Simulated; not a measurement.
# Charge state 0 of V_O in MgO (Fm-3m), part 2 of 2

One charge state (0) of a vacancy in MgO (Fm-3m), run in a cell of 54 host atoms with 1 O taken out.

Plane-wave PAW DFT, r2SCAN and PBEsol; relaxation and single points of a defect supercell.

So far: Starting point; Relaxation, r2SCAN.

**3. Single point**

Level of this step: plane-wave PAW DFT, r2SCAN; single point of a neutral defect supercell on the structure relaxed with r2SCAN; PAW set soft_1.

The relaxed structure is kept and the sampling changed to a 2×2×2 shifted mesh. This run also reports how far each state near the gap is spread.

The sampling is now a 2×2×2 shifted mesh.

Contents of q0.point/input.yaml:

```yaml
crystal:
  checkpoint: "../q0.relax.run"
  host: checkpoint
basis:
  ecutwfc: 500
  xc_grid: 2
hamiltonian:
  xc: r2scan
  pseudopotentials: { kind: paw, paw: { folder: soft_1 } }
kpoints:
  mp_grid: { grid: [2, 2, 2], shift: [0.5, 0.5, 0.5] }
scf:
  occupations: { method: fermi_dirac, width: 0.01 }
  max_iter: 100
output:
  forces: true
  eigenvalues: true
  charged_corrections:
    epsilon: 3.24
    static_epsilon: 10.37
    defect_position: [0.5, 0.5, 0.5]
  eigenstates: { localisation: true }
  populations: true
  band_densities: [{ bands: [v1, v1] }, { bands: [c1, c1] }]
  write_density: true
  write_potential: true
  volumetric_format: npy
checkpoint:
  read: "../q0.relax.run"
  write: "../q0.point.run"
  compress: false
  write_wavefunctions: false
  write_every: 100000
```

Command:

```sh
$ dft run input.yaml --threads 4 --pin off --max-ram 7536MiB --backend cpu --events-out ev --progress --plain --runs-dir out
```

Numbers of over 12 decimals in the logs are rounded to 6 here.

The program printed:

```text
[...]
crystal.checkpoint: the structure is that of <dir>, a `relax` run, at its step 4: its result, under r2scan at a charge of 0 e; 53 atoms read, 0 with a starting moment; crystal.structure_sha256 for this input is
[...]
Crystal: 53 atoms, lattice volume = 502.776 Å³
Basis set: ecut = 500 eV, 12675 PW (Γ), exchange–correlation on 144×144×144 points (8 copies of the dense FFT grid, shifted against one another)
Bands: 266, of which v1, the nominal top of the filled ones, is band 213 counted from 1 (212 counted from 0)
Symmetry: 1 space group operations
[...]
k-points: 4 of 8 (time reversal used)
[...]
SCF iter   7: F=-66881.335000 eV  HF=-66881.335000 eV  |F-HF|=4.41e-9  |Δ(HF+E_count)|=   2.32e-8  Δρ=1.82e-6  dr2=1.36e-8  dr2_τ=1.25e-9  ethr=2.35e-11  ⟨swp⟩=12.2  Hψ=6817  notcnv=0
SCF 1 converged in 7 iterations: F = -66881.335000 eV  dr2 = 1.36e-8
[...]
SCF converged after 7 iterations
Free energy (F): -66881.335000 eV
[...]
Internal energy: -66881.335000 eV  (E = F + TS)
E sigma→0 (E₀):  -66881.335000 eV
Fermi energy:    12.208074 eV
[...]
--- Forces (eV/Å), atoms counted from 1 ---
  atom   1  Mg     0.00065396     0.00585043    -0.00174651
  atom   2  O      0.00091579    -0.00320470    -0.00052576
  [... 7 atoms left out ...]
  atom  10  O      0.01203592    -0.01864602    -0.00953591
  [... 11 atoms left out ...]
  atom  22  O     -0.01570263     0.00655326    -0.01342246
  [... 3 atoms left out ...]
  atom  26  O     -0.01185668    -0.01433707     0.01110707
  [... 1 atom left out ...]
  atom  28  Mg     0.00243271     0.01264642     0.07120619
  [... 2 atoms left out ...]
  atom  31  O      0.00341170    -0.01178439     0.01282575
  atom  32  Mg     0.01712969     0.07985263     0.00732095
  [... 1 atom left out ...]
  atom  34  Mg    -0.08844547    -0.00242803    -0.00043368
  [... 9 atoms left out ...]
  atom  44  Mg     0.06891796     0.00840670     0.01240056
  [... 1 atom left out ...]
  atom  46  Mg    -0.00625188    -0.08553775    -0.01278623
  [... 3 atoms left out ...]
  atom  50  Mg    -0.00072228    -0.00357457    -0.07488149
  [... 3 atoms left out ...]
  max |Σ_I F_I| component: 2.69e-2 eV/Å
--- Band table (eV) ---
[...]
[... further k-points left out ...]
--- Löwdin populations: 53 sites ---
  site symbol       q [e]
     0     Mg      8.4357
     1      O      7.4256
  [... 7 atoms left out ...]
     9      O      7.4316
  [... 11 atoms left out ...]
    21      O      7.4317
  [... 3 atoms left out ...]
    25      O      7.4317
  [... 1 atom left out ...]
    27     Mg      8.5856
  [... 2 atoms left out ...]
    30      O      7.4317
    31     Mg      8.5857
  [... 1 atom left out ...]
    33     Mg      8.5849
  [... 9 atoms left out ...]
    43     Mg      8.5861
  [... 1 atom left out ...]
    45     Mg      8.5851
  [... 3 atoms left out ...]
    49     Mg      8.5858
  [... 3 atoms left out ...]
  spilling = 0.009715 (of n_electrons = 426.000000)
--- Band densities, each state counted as filled ---
  window                                       electrons  max residual (eV)  cut levels
  bands: [v1, v1]                               2.000000             1.2e-9           0
  bands: [c1, c1]                               2.000000             2.1e-4           0
```

It took 51 s on 4 threads of Arm Neoverse V2, shared host; peak memory 3.3 GiB.

Reading the cycles: dr2 is the Hartree energy of the density residual (eV), the measure of convergence; HF is the Harris–Foulkes estimate of the energy, which meets the free energy F at convergence.

Under r2SCAN at a 2×2×2 shifted mesh the largest force component on this structure is 0.09 eV/Å.

From eigenstates.tsv, first k-point; energies on the run's zero. The participation number counts the atoms that a state is spread over, of 53; bands count from 0.

```tsv
spin	band	energy (eV)	occupation	participation	largest share on	share
both	207	7.023	2.00	27.2	O53	0.06
both	208	7.138	2.00	27.1	O53	0.06
both	209	7.138	2.00	27.1	O53	0.06
both	210	7.419	2.00	27.6	O47	0.05
both	211	7.419	2.00	27.6	O4	0.04
both	212	10.224	2.00	11.9	Mg44	0.11
both	213	13.941	0.00	51.4	Mg32	0.02
both	214	15.036	0.00	26.6	Mg32	0.07
both	215	15.269	0.00	15.4	Mg44	0.13
both	216	15.274	0.00	15.4	Mg50	0.11
both	217	16.086	0.00	50.0	O2	0.03
```

Under r2SCAN at the first k-point of a 2×2×2 shifted mesh, the highest filled state is spread over 12 of 53 atoms, and the lowest empty one, 3.72 eV above it, is spread over 51 of 53 atoms.

Valence electrons by atom (Löwdin), nearest atoms first, with the excess over far atoms of the same element, which can also hold differences between inequivalent host sites (the log counts sites from 0):

```tsv
atom	distance from the centre (Å)	electrons	excess
Mg44	2.12	8.586	0.149
Mg32	2.12	8.586	0.149
Mg28	2.12	8.586	0.149
Mg50	2.12	8.586	0.149
Mg46	2.12	8.585	0.148
Mg34	2.12	8.585	0.148
O26	2.98	7.432	0.004
O22	2.98	7.432	0.004
```

Smooth density of the highest filled band in the ac plane at fractional y = 0.500, through the centre, with atoms of O within 0.45 Å of it.

Ten even steps from '0' (0.00 Å⁻³) to '9' (0.15 Å⁻³), each cell a mean:
```
0000000000000000000000000
0000000000001000000000000
0012000000002100000000000
0001220000013200000000000
0000351000015300000000000
0000120000001200000000000
0000000001100000000000000
0000000012322000000000000
0000000124554310000000000
0000000135787642000000000
0000110135899864100110000
0012440024799985300253200
0001131013689987410032100
0000000001468887420000000
0000000000135666420000000
0000000000012344310000000
0000000000000112100000000
0000000000000000000000000
0000000000014200000241000
0000000000004300000152000
0000000000002100000002200
0000000000001100000000100
0000000000000000000000000
0000000000000000000000000
```
Columns run along a (8.9 Å), rows up along c (8.9 Å). Atoms in or near the plane, at fractional coordinates: O at (0.17, 0.17), O at (0.17, 0.50), O at (0.17, 0.83), O at (0.50, 0.17), O at (0.50, 0.83), O at (0.83, 0.17), O at (0.83, 0.50), O at (0.83, 0.83).

Smooth density of the lowest empty band in the ac plane at fractional y = 0.500, through the centre, with atoms of O within 0.45 Å of it.

Values in units of 1e-2 Å⁻³, 13 rows by 16 columns, each cell a mean:
```
0.7 0.3 0.2 0.2 0.3 0.2 0.1 0.2 0.2 0.3 0.3 0.1 0.1 0.2 0.5 0.8
0.4 0.4 2.5 1.3 0.2 0.3 0.2 2.3 1.9 0.3 0.3 0.1 0.8 2.2 0.4 0.4
0.3 0.2 2.5 3.0 0.2 0.5 0.4 1.2 2.1 0.4 0.2 0.2 0.3 1.8 1.1 0.1
0.3 0.3 0.2 0.2 0.5 1.4 1.5 0.7 0.2 0.1 0.1 0.3 0.2 0.2 0.1 0.1
0.2 0.1 0.2 0.6 1.4 2.4 2.5 1.7 0.8 0.4 0.2 0.2 0.1 0.2 0.3 0.3
0.2 0.4 1.7 0.5 0.9 1.9 1.9 1.2 0.8 0.7 0.5 0.1 0.4 1.1 0.3 0.3
0.3 0.4 3.0 1.9 0.2 0.8 1.0 0.7 0.6 1.1 1.2 0.5 0.7 3.7 1.3 0.2
0.3 0.3 0.3 0.4 0.1 0.2 0.5 0.7 1.2 2.0 2.3 1.6 0.5 0.5 0.5 0.1
0.2 0.2 0.2 0.2 0.2 0.2 0.2 0.5 1.2 2.1 2.4 1.6 0.7 0.3 0.2 0.2
0.2 0.1 0.3 0.2 0.3 0.2 0.1 0.2 0.3 0.9 1.2 0.5 0.4 0.5 0.2 0.3
0.3 0.5 2.7 1.3 0.1 0.2 0.2 1.9 3.1 0.5 0.4 0.2 1.7 4.7 1.0 0.2
0.6 0.3 0.8 1.0 0.1 0.2 0.3 0.5 1.4 0.5 0.1 0.3 0.3 1.2 0.6 0.3
0.9 0.7 0.3 0.2 0.1 0.2 0.3 0.3 0.2 0.1 0.2 0.3 0.3 0.3 0.4 0.7
```
Columns run along a (8.9 Å), rows up along c (8.9 Å). Atoms in or near the plane, at fractional coordinates: O at (0.17, 0.17), O at (0.17, 0.50), O at (0.17, 0.83), O at (0.50, 0.17), O at (0.50, 0.83), O at (0.83, 0.17), O at (0.83, 0.50), O at (0.83, 0.83).

Electrostatic potential energy in the ac plane at fractional y = 0.500, through the centre, with atoms of O within 0.45 Å of it. With pseudopotentials it is smooth inside the atoms' cores, unlike the true potential.

Values in eV, 13 rows by 16 columns, each cell a mean:
```
 11   9   8  10   9  10  10   7  10   9   9  11   8   9  10   9
 11  -4 -24  -8  10  10   6 -22 -17   7  10  10 -15 -22   1  10
 10   7 -17 -23   5  10  10  -8 -25  -5  11  10   1 -23 -16  10
  9   9  10   7  10  10   9  10   8   9  10   9  10   9   7  11
 10  10  11  10  10  10  11  11  11  10  10  11  10  11  10   9
 10  -1 -13   3  10  10  13  13  13  11  10  10  -8 -10   7  10
 10   2 -26 -24   7  11  12  13  13  13  11  11  -7 -29 -15  10
  9  10   5  -3   9  10  10  12  13  13  11  10  10   1  -1  10
 10  10  11  10  10  10  10  11  11  10  10  10  10  11  10  10
 10   5  -1   8   9  10   9  -1   6  10  10  11   1   2  10   9
 11  -2 -28 -18   9  11   7 -24 -25   3  10  11 -14 -29  -8  11
 10  10  -5 -15   6  10  10   2 -15  -2  11  10   7 -11 -10  10
 10   9  10  10  11  10   9  10  10  10  10   9  10  11  10  11
```
Columns run along a (8.9 Å; values clipped at the 3rd and 97th percentile), rows up along c (8.9 Å). Atoms in or near the plane, at fractional coordinates: O at (0.17, 0.17), O at (0.17, 0.50), O at (0.17, 0.83), O at (0.50, 0.17), O at (0.50, 0.83), O at (0.83, 0.17), O at (0.83, 0.50), O at (0.83, 0.83).

**4. Single point, PBEsol**

PBEsol on the same structure is run to see how far the result rests on the functional, though not on the errors that semilocal functionals share; the sampling changes too, to one point at (¼, ¼, ¼), so differences hold both changes.

The sampling is now one point at (¼, ¼, ¼).

Contents of q0.pbesol/input.yaml:

```yaml
crystal:
  checkpoint: "../q0.relax.run"
  host: checkpoint
basis:
  ecutwfc: 420
  xc_grid: 2
hamiltonian:
  xc: pbesol
  pseudopotentials: { kind: paw, paw: { folder: soft_1 }, xc_functional: pbe }
kpoints:
  mp_grid: { grid: [1, 1, 1], shift: [0.25, 0.25, 0.25] }
scf:
  occupations: { method: fermi_dirac, width: 0.01 }
  max_iter: 100
output:
  forces: true
  eigenvalues: true
  charged_corrections:
    epsilon: 3.24
    static_epsilon: 10.37
    defect_position: [0.5, 0.5, 0.5]
checkpoint:
  write: "../q0.pbesol.run"
  compress: false
  write_wavefunctions: false
  write_every: 100000
```

The program printed:

```text
[...]
Crystal: 53 atoms, lattice volume = 502.776 Å³
Basis set: ecut = 420 eV, 9841 PW (Γ), exchange–correlation on 120×120×120 points (8 copies of the dense FFT grid, shifted against one another)
Bands: 266, of which v1, the nominal top of the filled ones, is band 213 counted from 1 (212 counted from 0)
Symmetry: 1 space group operations
[...]
k-points: 1
[...]
SCF iter   1: F=—  HF=-66283.407431 eV  |F-HF|=—  |Δ(HF+E_count)|=         —  Δρ=7.10e-2  dr2=1.43e1  ethr=3.10e-3  ⟨swp⟩=6.0  Hψ=1121  notcnv=0  defer=4
[...]
SCF iter   4: F=—  HF=-66282.726852 eV  |F-HF|=—  |Δ(HF+E_count)|=   3.10e-2  Δρ=1.09e-3  dr2=4.73e-3  ethr=4.94e-5  ⟨swp⟩=3.0  Hψ=501  notcnv=0  defer=29
[...]
Fermi energy:    11.727992 eV
[...]
--- Forces (eV/Å), atoms counted from 1 ---
  atom   1  Mg    -0.00009634     0.00508271    -0.00167878
  atom   2  O     -0.00000666    -0.00395287    -0.00103902
  [... 7 atoms left out ...]
  atom  10  O      0.00630820     0.01094236     0.02006855
  [... 11 atoms left out ...]
  atom  22  O      0.01393406     0.00114379     0.01644017
  [... 3 atoms left out ...]
  atom  26  O      0.01748388     0.01503442     0.00589991
  [... 1 atom left out ...]
  atom  28  Mg    -0.01030565    -0.00065614    -0.01394598
  [... 2 atoms left out ...]
  atom  31  O      0.00284115     0.01754332    -0.01722088
  atom  32  Mg     0.00396251    -0.00550547    -0.00525265
  [... 1 atom left out ...]
  atom  34  Mg    -0.00221996     0.00971430     0.01188494
  [... 9 atoms left out ...]
  atom  44  Mg    -0.01596403    -0.00440860    -0.00024074
  [... 1 atom left out ...]
  atom  46  Mg     0.00593318     0.00053877     0.00005989
  [... 3 atoms left out ...]
  atom  50  Mg     0.01127979     0.00848424     0.01040939
  [... 3 atoms left out ...]
  max |Σ_I F_I| component: 1.11e-5 eV/Å
--- Band table (eV) ---
[...]
[key lines of the parts left out:]
SCF converged after 8 iterations
Free energy (F): -66282.727227 eV
```

Run time: 8.5 s. Hardware: 4 threads; peak memory 0.97 GiB.

Under PBEsol at one point at (¼, ¼, ¼) the largest force component on this structure is 0.03 eV/Å. Filled and empty levels lie 3.13 eV apart, against 3.77 eV under r2SCAN at the same k-points.

From the caveats of place-levels on the r2SCAN run of this state at a 2×2×2 shifted mesh, each cut to its opening words:

- charge 0: its alignment with the host at atomic sites is doubtful: the cell is too small to show whether the defect's potential has decayed: take a larger one

**5. Outcome**

* charge: 0
* total moment: none, the run has no spin polarisation
* energy gained in the first finished relaxation of this state as set up: 0.74 eV, from the randomly displaced start
* largest displacement from the ideal sites (r2SCAN): 0.02 Å
* atoms nearest to the centre (r2SCAN): Mg 2.12, Mg 2.12, Mg 2.12, Mg 2.12, Mg 2.12, Mg 2.12 Å
* highest filled state at the first k-point: spread over 12 of 53 atoms
* lowest empty state at the first k-point: 3.72 eV above it, spread over 51 of 53 atoms

**Reading.** At charge 0 the cell relaxes by 0.74 eV from its start (a figure that depends in part on that start) in its first finished relaxation; after the last one (r2SCAN) atoms stand up to 0.02 Å from the ideal sites; at the first k-point the highest filled state is spread over 12 of 53 atoms and the lowest empty one lies 3.72 eV above it. place-levels (r2SCAN) holds charge 0 at 0 μB, and puts (+1/0) at 3.05 eV and (0/−1) at 5.72 eV (with band filling) above the valence top, with a gap of 5.68 eV. The energy fell by 0.736 eV from the randomly displaced start; against the sites as typed, Mg34 ends farthest off, by 0.02 Å, once the mean shift is taken out. What this leaves open: the images are only 8.9 Å apart; r2SCAN makes the gap too small and tends to spread out bound carriers.

[Logs are printed without paths, hosts, clocks, repeated set-up lines and the standing remarks that a program may print on its own settings, such as how far it seeks lower states.]

[Hosts, paths, dates, database ids (printed as entryN), source tags and the programs' standing remarks are cut or masked in the printed files.]

[A defect's name tells the site on which it was built; relaxed atoms can leave that site.]

[For some hosts the program warned that the k-mesh of the response run may be too coarse for force constants and the static dielectric constant; such warnings are not shown here.]
